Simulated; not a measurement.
## HfO2 (P2_1/c): the PBE gap against the k mesh of the density

How far can the k mesh of the density be lowered for the gap of HfO2 (P2_1/c)?

Calculated with an electronic-structure code; DFT, PBE, plane waves, PAW.

Most raw output is cut from this account.

### 1. Starting point

The structure is monoclinic, space group P2_1/c (No. 14). Conventional cell: a = 5.118 Å, b = 5.186 Å, c = 5.284 Å, α = 90.00°, β = 99.35°, γ = 90.00°. Nearest to Hf lie 7 O at 2.03 to 2.25 Å. O has 4 Hf at 2.14 to 2.25 Å nearest. Nearest to O lie 3 Hf at 2.03 to 2.12 Å. Farther neighbours and most contacts between anions are not listed.

The cell and positions come from the Crystallography Open Database and are kept as given unless a step says otherwise. Spin-orbit coupling is left out unless a step names it. The default PAW set here is soft_2. Its files were made with PBE.

### 2. k mesh of the density: 2×2×2

input.yaml reads:

```yaml
crystal:
  lattice:
    - [5.118, 0.0, 0.0]
    - [0.0, 5.1857, 0.0]
    - [-0.8586630598, 0.0, 5.2138671406]
  atoms:
    - { symbol: Hf, position: [0.2755, 0.0397, 0.208] }
    - { symbol: Hf, position: [0.7245, 0.5397, 0.292] }
    - { symbol: Hf, position: [0.7245, 0.9603, 0.792] }
    - { symbol: Hf, position: [0.2755, 0.4603, 0.708] }
    - { symbol: O, position: [0.4487, 0.7581, 0.4801] }
    - { symbol: O, position: [0.5513, 0.2581, 0.0199] }
    - { symbol: O, position: [0.5513, 0.2419, 0.5199] }
    - { symbol: O, position: [0.4487, 0.7419, 0.9801] }
    - { symbol: O, position: [0.0742, 0.3316, 0.3467] }
    - { symbol: O, position: [0.9258, 0.8316, 0.1533] }
    - { symbol: O, position: [0.9258, 0.6684, 0.6533] }
    - { symbol: O, position: [0.0742, 0.1684, 0.8467] }
kpoints:
  mp_grid: { grid: [2, 2, 2] }
  band_path:
    path:
      - [0.0, 0.0, 0.0]
      - [0.0, 0.5, 0.0]
      - [0.0, 0.5, 0.5]
      - [0.0, 0.0, 0.5]
      - [-0.5, 0.0, 0.5]
      - [-0.5, 0.5, 0.5]
      - [-0.5, 0.5, 0.0]
      - [-0.5, 0.0, 0.0]
    npoints: 1
hamiltonian:
  xc: pbe
scf:
  occupations: { method: fixed }
  n_extra_bands: 8
output:
  eigenvalues: true
  forces: true
  stress: true
```

Command:

```bash
$ dft run input.yaml --threads 3 --pin off --max-ram 92160MiB --backend cuda --events-out ev --progress --plain --runs-dir out --devices 1 --max-vram 13GiB
```

The job ended after 6 s (1 × NVIDIA H100 80GB HBM3 (shared by 6 runs) with 3 threads of AMD EPYC 7R13 (Zen 3), shared host; peak memory 0.92 GiB; 6.1 s of CPU time).

Numbers from this step:

| Property | Result |
| --- | --- |
| pressure | 5.902 GPa |
| gap | 4.151 eV |
| valence top at | Γ |
| conduction bottom at | Y_2 |
| least direct gap | 4.244 eV |

The gap is indirect, with the least direct gap 0.09 eV higher.

### 3. k mesh of the density: 4×4×4 (the default)

Edit input.yaml of step 2 so:

```diff
@@ -19,3 +19,3 @@
 kpoints:
-  mp_grid: { grid: [2, 2, 2] }
+  mp_grid: { grid: [4, 4, 4] }
   band_path:
@@ -26,7 +26,10 @@
       - [0.0, 0.0, 0.5]
+      - [0.0, 0.0, 0.0]
       - [-0.5, 0.0, 0.5]
       - [-0.5, 0.5, 0.5]
+      - [0.0, 0.5, 0.0]
       - [-0.5, 0.5, 0.0]
       - [-0.5, 0.0, 0.0]
-    npoints: 1
+      - [0.0, 0.0, 0.0]
+    npoints: 10
 hamiltonian:
@@ -34,3 +37,3 @@
 scf:
-  occupations: { method: fixed }
+  occupations: { method: fermi_dirac, width: 0.02 }
   n_extra_bands: 8
@@ -40 +43,5 @@
   stress: true
+  write_density: true
+  write_potential: true
+  elf: true
+  volumetric_format: npy
```

Wall time 9 s (1 × NVIDIA H100 80GB HBM3 (shared by 6 runs) with 3 threads); peak memory 1 GiB.

This step gave:

* pressure: 5.866 GPa
* gap: 4.154 eV
* valence top at: Γ
* conduction bottom at: Y_2
* least direct gap: 4.247 eV

The gap is 4.154 eV, +0.003 eV from the run before at this level.

### 4. k mesh of the density: 8×8×8

Edit input.yaml of step 3 so:

```diff
@@ -19,3 +19,3 @@
 kpoints:
-  mp_grid: { grid: [4, 4, 4] }
+  mp_grid: { grid: [8, 8, 8] }
   band_path:
@@ -26,10 +26,7 @@
       - [0.0, 0.0, 0.5]
-      - [0.0, 0.0, 0.0]
       - [-0.5, 0.0, 0.5]
       - [-0.5, 0.5, 0.5]
-      - [0.0, 0.5, 0.0]
       - [-0.5, 0.5, 0.0]
       - [-0.5, 0.0, 0.0]
-      - [0.0, 0.0, 0.0]
-    npoints: 10
+    npoints: 1
 hamiltonian:
@@ -37,3 +34,3 @@
 scf:
-  occupations: { method: fermi_dirac, width: 0.02 }
+  occupations: { method: fixed }
   n_extra_bands: 8
```

It took 31 s on 1 × NVIDIA H100 80GB HBM3 (shared by 6 runs) with 3 threads; peak memory 1.5 GiB.

Numbers from this step:

```yaml
pressure: 5.866 GPa
gap: 4.154 eV
valence_top_at: Γ
conduction_bottom_at: Y_2
least_direct_gap: 4.232 eV
```

The gap is 4.154 eV, as in the run before at this level.

### 5. The series

Differences are against the last row; a negative gap means that bands overlap, and a run with a band path holds that path's time. Times are wall times on 1 × NVIDIA H100 80GB HBM3 (shared by 6 runs) with 3 threads of AMD EPYC 7R13 (Zen 3), shared host, good to a factor of about two.

| k mesh of the density | gap (eV) | direct gap (eV) | gap error (eV) | energy error (meV/atom) | irreducible k | time |
| --- | --- | --- | --- | --- | --- | --- |
| 2×2×2 | 4.151 | 4.244 | −0.003 | +3.0 | 8 | 6 s |
| 4×4×4 | 4.154 | 4.247 | +0.000 | +0.0 | 30 | 9 s |
| 8×8×8 | 4.154 | 4.232 | +0.000 | +0.0 | 170 | 31 s |

### 6. What came out

* 2×2×2: 4.151 eV
* 4×4×4: 4.154 eV
* 8×8×8: 4.154 eV

What this shows: The gap holds to 0.02 eV from 2×2×2 on, the cheapest setting tried. At 2×2×2 the gap is off by −0.003 eV and the energy by +3 meV/atom. The gap is read over the mesh and added points near the edges, so meshes differ mainly through the density and, for a hybrid, the exchange operator.

[Paths, hosts, dates, memory and timing lines, banners, echoed tables and standing remarks are left out of the program output.]

[Logs are printed without paths, hosts, clocks, repeated set-up lines and the standing remarks that a program may print on its own settings, such as how far it seeks lower states.]

[Runs of the session that timed out or met a known fault of the program may be left out.]

[Cells called generated may have been cut or substituted from an entry of the Crystallography Open Database or the Materials Project.]

[Hosts, paths, dates, database ids (printed as entryN), source tags and the programs' standing remarks are cut or masked in the printed files.]
